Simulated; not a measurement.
Records of electronic-structure calculations.

```xyz
2
Lattice="0.000 2.147 2.147 2.147 0.000 2.147 2.147 2.147 0.000" Properties=species:S:1:pos:R:3 pbc="T T T" subject="How TiC (Fm-3m) expands on warming" method="DFT PBEsol, scalar-relativistic, plane waves, PAW" program="unnamed code" settings_of_one_run="cutoff 550 eV, 16×16×16 k-mesh, Methfessel-Paxton occupations, smearing width 0.2 eV, search for lower states off, highest temperature 1200 K, menu sort converge, 4×4×4 q-mesh, PAW set soft 2" cost="7 runs, 57 min in all on 8 threads of Arm Neoverse V2, shared host (the runs of this entry)" notes="The database entry behind the starting cell differs from later determinations by our own check (0.1 to 0.3 % short, probably kX units). The program’s warnings: thermal expansion settings." settings_of_these_figures="PBEsol, 550 eV, k 16×16×16, q 4×4×4" volume_expansion_coefficient_at_298_k="17.38 1e-6/K" c_p_at_298_k="17.20 J/mol-atom/K" entropy_at_298_k="12.34 J/mol-atom/K" isothermal_bulk_modulus_at_298_k="257.3 GPa" grueneisen_parameter_at_298_k="1.577" volume_at_298_k="9.990 Å³/atom" principal_linear_expansion_coefficients_at_298_k="5.794, 5.794, 5.794 1e-6/K"
Ti    0.000    0.000    0.000
C     2.147    2.147    2.147
```

[Logs are printed without paths, hosts, clocks, repeated set-up lines and the standing remarks that a program may print on its own settings, such as how far it seeks lower states.]

[Hosts, paths, dates, database ids (printed as entryN), source tags and the programs' standing remarks are cut or masked in the printed files.]

[A step with changed settings may run another functional than the one named; its input shows which.]
